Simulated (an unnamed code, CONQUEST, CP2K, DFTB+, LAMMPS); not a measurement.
# Codes compared on Mg2+ triflate in trimethyl phosphate and diglyme at 340 K (131 atoms)

Wanted: errors of other methods on Mg2+ triflate in trimethyl phosphate and diglyme at 340 K (131 atoms). A plane-wave run serves as the reference.

Method: Kohn-Sham DFT, PBE, PAW, plane waves, in the unnamed code.

### Step 1. The starting structure

The cell holds 131 atoms: 26 C, 28 O, 64 H, 4 P, 2 S, 6 F and 1 Mg. Cell: a = 11.605 Å, b = 11.605 Å, c = 11.605 Å, α = 90.0°, β = 90.0°, γ = 90.0°. 4 trimethyl phosphate, 2 diglyme, 1 Mg2+, 2 triflate placed at random, at 1.22 g/cm³; overlaps pushed apart, then 10 ps at 550 K with divalent ions of Li, Roberts, Chakravorty and Merz (J. Chem. Theory Comput. 9, 2733 (2013)); MMFF94 bonds, angles, torsions, charges and radii (Halgren, J. Comput. Chem. 17, 490 (1996)) in harmonic and 12-6 forms; charges of ions scaled by 0.8. Snapshot after 30 ps at 340 K and fixed volume.

### Step 2. The reference run

The PAW files are the set soft_2.

input.yaml reads:

```yaml
crystal:
  lattice:
    - [11.60494, 0.0, 0.0]
    - [0.0, 11.60494, 0.0]
    - [0.0, 0.0, 11.60494]
  atoms:
    - { symbol: C, position: [0.12634, 0.57929, 0.40065] }
    - { symbol: O, position: [0.06073, 0.61378, 0.29312] }
    - { symbol: C, position: [0.10107, 0.73263, 0.25421] }
    - { symbol: C, position: [0.18339, 0.72438, 0.15786] }
    [... 121 atom lines left out ...]
    - { symbol: O, position: [0.47136, 0.27176, 0.37466] }
    - { symbol: C, position: [0.24258, 0.22879, 0.36803] }
    - { symbol: F, position: [0.2317, 0.14144, 0.44926] }
    - { symbol: F, position: [0.26281, 0.16793, 0.26667] }
    - { symbol: F, position: [0.1354, 0.27672, 0.3594] }
    - { symbol: Mg, position: [0.44348, 0.37787, 0.67752] }
kpoints:
  mp_grid: { grid: [1, 1, 1] }
hamiltonian:
  xc: pbe
scf:
  occupations: { method: fermi_dirac, width: 0.05 }
output:
  forces: true
  eigenvalues: true
  populations: true
  stress: true
```

The run is started by

```bash
$ dft run input.yaml --threads 4 --pin off --max-ram 8192MiB --backend cpu --events-out ev --progress --plain --runs-dir out
```

Output:

```text
[...]
Pseudopotentials: kind: paw
Pseudopotential: C, paw, valence charge 4, recommended cutoff 420 eV (normal), C.paw
Pseudopotential: O, paw, valence charge 6, recommended cutoff 420 eV (normal), O.paw
Pseudopotential: H, paw, valence charge 1, recommended cutoff 420 eV (normal), H.paw
Pseudopotential: P, paw, valence charge 5, recommended cutoff 420 eV (normal), P.paw
Pseudopotential: S, paw, valence charge 6, recommended cutoff 420 eV (normal), S.paw
Pseudopotential: F, paw, valence charge 7, recommended cutoff 420 eV (normal), F.paw
Pseudopotential: Mg, paw, valence charge 10, recommended cutoff 420 eV (normal), Mg.paw
[... 5 lines on functional and potentials left out ...]
Crystal: 131 atoms, lattice volume = 1562.891 Å³
Basis set: ecut = 420 eV, 30647 PW (Γ), exchange–correlation on 160×160×160 points (8 copies of the dense FFT grid, shifted against one another)
Bands: 341, of which v1, the nominal top of the filled ones, is band 210 counted from 1 (209 counted from 0)
Symmetry: 1 space group operations
Space group: P1 (ITA 1), of the structure as read, at distance tolerance 1.2e-4 Å
k-points: 1
[... 15 lines on functional and potentials left out ...]
Initial density: superposition of atomic densities (neutral atoms: chi_scale 0, normalization atom), corrected by the library's trained network
Initial wavefunctions: pseudopotential atomic-orbital guess
[...]
SCF iter   1: F=—  HF=-35023.947985 eV  |F-HF|=—  |Δ(HF+E_count)|=         —  Δρ=4.49e-3  dr2=4.30e-1  ethr=1.77e-3  ⟨swp⟩=6.0  Hψ=1669  notcnv=0  defer=102
preconditioner: auto → Resta (q_TF=auto, 2.192 Å⁻¹)  ε∞=2.4  [insulator: Δε(μ)=4.362 eV  Ē_g=15.636 eV  σ=0.050 eV  W_gap=1.00  n_scr=256 (ndim 8)  ℏωp=18.5 eV  f_vac=0.306  D(μ)=0.00/eV (n_scr^D=0)  ε∞_Penn≈2.4]
[...]
SCF iter   9: F=—  HF=-35023.838934 eV  |F-HF|=—  |Δ(HF+E_count)|=   5.94e-7  Δρ=6.19e-6  dr2=6.04e-7  ethr=9.25e-10  ⟨swp⟩=2.0  Hψ=418  notcnv=0  defer=126
SCF iter  10: F=-35023.838934 eV  HF=-35023.838934 eV  |F-HF|=3.58e-8  |Δ(HF+E_count)|=   3.28e-8  Δρ=2.09e-6  dr2=8.37e-8  ethr=2.38e-11  ⟨swp⟩=15.0  Hψ=2743  notcnv=0
SCF 1 converged in 10 iterations: F = -35023.838934 eV  dr2 = 8.37e-8
[...]
SCF converged after 10 iterations
Free energy (F): -35023.838934 eV
Harris-Foulkes:  -35023.838934 eV  (|F-HF|=3.58e-8)
Internal energy: -35023.838934 eV  (E = F + TS)
E sigma→0 (E₀):  -35023.838934 eV
Fermi energy:    1.735722 eV
--- Per-component energies (eV) ---
[...]
Σ components = -35023.838934   (vs F -35023.838934, Δ=0.00e0)
--- Forces (eV/Å), atoms counted from 1 ---
  atom   1  C     -0.97393013     2.33374241    -1.55340557
  atom   2  O      1.80068962     0.82578229     0.96953620
  atom   3  C     -1.89406308    -2.45519115     0.60444861
  atom   4  C     -1.05634808    -0.62391065    -1.88324287
[...]
atom 131  Mg    -0.65408404     0.51850090    -0.66502958
  max |Σ_I F_I| component: 1.82e-4 eV/Å
--- Stress (GPa, compression-positive) ---
        1.643631      -0.081889       0.336751
       -0.081892       0.971687       0.230536
        0.336750       0.230536       0.678996
  P = ⅓ Tr σ = 1.0981 GPa (10.981 kbar)
--- Band table (eV) ---
  k-point 0: bands = ["-73.6460", "-40.4247", "-40.4025", "-40.3957", [... 325 levels ...], "10.2088", "10.2249", "10.2660", "10.3095", "10.3890", "10.4180", "10.4275", "10.5147", "10.5548", "10.5779", "10.6080", "10.6454"]
--- Löwdin populations: 131 sites ---
  site symbol       q [e]
     0      C      4.2219
     1      O      6.3943
     2      C      4.0907
[...]
130     Mg      8.3746
  spilling = 0.015653 (of n_electrons = 420.000000)
```

The job ended after 9.5 s (4 threads of Intel Xeon 6975P-C (Granite Rapids), shared host; peak memory 2 GiB; 35 s of CPU time).

Numbers from this run:

```
free energy                                      : -35023.8389 eV
free energy per atom                             : -267.3575 eV/atom
SCF cycles                                       : 10
pressure                                         : 1.098 GPa
r.m.s. force component                           : 1.033 eV/Å
longest force                                    : 5.382 eV/Å
Fermi energy                                     : 1.736 eV
gap (highest filled to lowest empty level) : 4.3 eV
spilling of the projection                       : 0.01565
```

Neighbours are counted within 1.34 Å (H-C), 1.73 Å (O-C), 2.08 Å (O-P), 1.88 Å (O-S), 2.68 Å (O-Mg), 1.85 Å (C-C), 1.62 Å (C-F), 2.21 Å (C-S).

Length of the force by element and coordination:

| element | coordination | atoms | mean length of the force (eV/Å) | spread | least | most |
| --- | --- | --- | --- | --- | --- | --- |
| C | all | 26 | 2.21 | 0.956 | 0.792 | 4.04 |
| F | all | 6 | 1.43 | 0.402 | 0.960 | 2.18 |
| H | all | 64 | 1.11 | 0.781 | 0.242 | 5.38 |
| Mg | all | 1 | 1.07 | 0 | 1.07 | 1.07 |
| O | all | 28 | 1.70 | 0.807 | 0.484 | 3.90 |
| O | 1 | 4 | 1.41 | 0.382 | 0.982 | 2.02 |
| O | 2 | 24 | 1.74 | 0.848 | 0.484 | 3.90 |
| P | all | 4 | 1.81 | 0.197 | 1.54 | 2.08 |
| S | all | 2 | 3.42 | 0.374 | 3.05 | 3.79 |

Löwdin charges by element and coordination (they lack the spilled electrons, 0.050 e an atom on average):

| element | coordination | atoms | mean charge (e) | spread | least | most |
| --- | --- | --- | --- | --- | --- | --- |
| C | all | 26 | -0.113 | 0.229 | -0.268 | 0.630 |
| F | all | 6 | -0.224 | 0.0148 | -0.251 | -0.208 |
| H | all | 64 | 0.197 | 0.0253 | 0.136 | 0.252 |
| Mg | all | 1 | 1.63 | 0 | 1.63 | 1.63 |
| O | all | 28 | -0.591 | 0.182 | -0.865 | -0.329 |
| O | 1 | 4 | -0.778 | 0.0067 | -0.788 | -0.77 |
| O | 2 | 24 | -0.56 | 0.179 | -0.865 | -0.329 |
| P | all | 4 | 2.13 | 0.0117 | 2.11 | 2.14 |
| S | all | 2 | 2.32 | 0.0048 | 2.32 | 2.33 |

The levels nearest the highest filled one (over half full), pooled over k-points and spins:

| level less the highest filled one (eV) | occupation |
| --- | --- |
| -0.501 | 2 |
| -0.298 | 2 |
| -0.208 | 2 |
| -0.198 | 2 |
| -0.125 | 2 |
| 0 | 2 |
| 4.30 | 0 |
| 4.55 | 0 |
| 4.71 | 0 |
| 4.85 | 0 |
| 4.96 | 0 |
| 5.10 | 0 |

### Step 3. What was run beside it

The programs:
- CONQUEST 1.3: pseudo-atomic orbitals (double zeta with polarisation, or contracted to multi-site or on-site support functions) with norm-conserving potentials on an integration grid.
- CP2K 2026.2: Gaussian basis with GTH pseudopotentials and a plane-wave density; labels give functional, basis (MOLOPT sets; SR short-range, UZH the newer set with its own potentials), grid cutoff/relative cutoff and solver (OT: orbital transformation; TRS4, TC2, SIGN: linear-scaling purification with its sparsity filter), or its built-in tight binding.
- DFTB+ 25.1: tight binding, with Slater–Koster sets (DFTB) or xTB through its tblite library.

All use the same cell and atoms; the electronic-structure runs use the same k-mesh, and an electronic temperature of 580 K (0.05 eV) where levels are smeared.

Differences are against the plane-wave reference, forces as r.m.s. over components; share is that over the reference's r.m.s. force, slope the least-squares factor from reference forces to these. Total energies of different programs have different zeros and aren't compared.

| run | Δ force, r.m.s. (meV/Å) | share (%) | slope | Δ pressure (GPa) | Δ gap (eV) | cores | CPU time | memory (GiB) |
| --- | --- | --- | --- | --- | --- | --- | --- | --- |
| reference | - | - | - | - | - | 4 | 35 s | 2.0 |
| CONQUEST PBE, grid 120 Ha | 281 | 27.2 | 1.064 | 1.93 | 0.234 | - | - | - |
| CP2K PBE, DZVP-MOLOPT-SR, 1200/60 Ry, OT DIIS | 151 | 14.6 | 1.027 | 0.678 | 0.299 | - | - | - |
| CP2K PBE, DZVP-MOLOPT-SR, 600/60 Ry, OT DIIS (coarse) | 169 | 16.4 | 1.026 | 0.683 | 0.296 | - | - | - |
| CP2K PBE, SZV-MOLOPT-SR, 1200/60 Ry, OT DIIS (coarse) | 2531 | 245 | 0.931 | 16.6 | -0.515 | - | - | - |
| DFTB+ DFTB 3ob-3-1 | 283 | 27.4 | 0.911 | 0.401 | 4.71 | - | - | - |
| DFTB+ GFN1-xTB | 261 | 25.3 | 0.972 | -2.12 | -0.382 | - | - | - |

Rows marked coarse were listed beforehand as settings not expected to be converged; some can still land near the reference.

CPU time is summed over cores on a shared host, where runs went side by side, so it is rough.

Mean charges by element (e), by run and scheme:

| run | scheme | C | O | H | P | S | F |
| --- | --- | --- | --- | --- | --- | --- | --- |
| reference | Löwdin | -0.11 | -0.59 | +0.20 | +2.13 | +2.32 | -0.22 |
| CP2K PBE, DZVP-MOLOPT-SR, 1200/60 Ry, OT DIIS | Mulliken | -0.07 | -0.30 | +0.08 | +0.82 | +0.73 | -0.12 |
| CP2K PBE, DZVP-MOLOPT-SR, 1200/60 Ry, OT DIIS | Hirshfeld | -0.02 | -0.19 | +0.04 | +0.54 | +0.41 | -0.07 |
| DFTB+ DFTB 3ob-3-1 | Mulliken | +0.13 | -0.48 | +0.06 | +1.26 | +1.10 | -0.32 |
| DFTB+ GFN1-xTB | Mulliken | +0.21 | -0.39 | +0.04 | +0.54 | +0.57 | -0.23 |

The reference's Löwdin charges lack the electrons that the projection spills, 0.050 e an atom on average.

Within one program, basis, potentials and functional, energies share a zero. Each run against its twin at the usual cutoff or grid and solver:

| run | twin | Δ energy (meV/atom) | Δ force, r.m.s. (meV/Å) |
| --- | --- | --- | --- |
| CP2K PBE, DZVP-MOLOPT-SR, 600/60 Ry, OT DIIS | DZVP-MOLOPT-SR, 1200/60 Ry, OT DIIS | -0.794 | 66.1 |

### Step 4. What came out

```yaml
reference_r_m_s_force_component: 1.03 eV/Å
nearest_in_forces: CP2K PBE, DZVP-MOLOPT-SR, 1200/60 Ry, OT DIIS, 15 %
farthest_in_forces: CP2K PBE, SZV-MOLOPT-SR, 1200/60 Ry, OT DIIS (coarse), 245 %
```

The PBE runs in local orbitals, coarse settings apart, differ by 15 % (CP2K PBE, DZVP-MOLOPT-SR, 1200/60 Ry, OT DIIS) to 27 % (CONQUEST PBE, grid 120 Ha); basis, grid and potentials can all enter. Tight binding differs by 25 % (DFTB+ GFN1-xTB) to 27 % (DFTB+ DFTB 3ob-3-1); it is another model, with fitted parameters of its own, and the xTB methods hold dispersion. Runs with settings chosen to be coarse differ by 16 % (CP2K PBE, DZVP-MOLOPT-SR, 600/60 Ry, OT DIIS) to 245 % (CP2K PBE, SZV-MOLOPT-SR, 1200/60 Ry, OT DIIS), their programs' other errors included. The DFTB+ GFN1-xTB pressure misses by -2.1 GPa. At the same functional, gaps differ from the reference's 4.30 eV by between -0.51 and +0.30 eV. In pressure, CP2K PBE, SZV-MOLOPT-SR, 1200/60 Ry, OT DIIS misses by +16.6 GPa, at the same functional. Charges hang on model, scheme and program or settings: among these rows the mean for C runs from -0.11 to +0.21 e, even in sign. In the reference: filled and empty levels are parted by 4.30 eV (at Γ alone); a semilocal functional tends to put such gaps too low. In a disordered cell it changes from sample to sample and from frame to frame. In the reference: mean Löwdin charges: C -0.11, F -0.22, H +0.20, Mg +1.63, O -0.59, P +2.13 e (they miss 1.6 % of the electrons, so they add up to more than the cell's charge). Periodic xTB results under one method name differ between programs and library versions (DFTB+ here holds tblite 0.3). With short bonds to hydrogen, sets of potentials differ among themselves by several per cent in forces even at converged cutoffs, so the reference isn't exact here either. The network of contacts between molecules at the start is that of the classical potential that made the cell, and needn't be the one that DFT or experiment would give. The reference's PBE has no dispersion term, which matters for the binding between molecules or layers. The density was typed from a rule of thumb and may lie off the real one at this temperature. The electronic-structure runs sample only Γ, in a cell whose shortest periodic width is 12 Å.

[Also dropped from logs without a mark: logging warnings of Python, and SIESTA's first energy breakdown and zero terms.]

[Logs are printed without paths, hosts, clocks, repeated set-up lines and the standing remarks that a program may print on its own settings, such as how far it seeks lower states.]

[Hosts, paths, dates, database ids (printed as entryN), source tags and the programs' standing remarks are cut or masked in the printed files.]

[The MMFF94 radii named for the starting cell were scaled by 0.96; in molecules described by MMFF94, hydrogen bound to N, O or S took a small fixed 12-6 site in their place.]
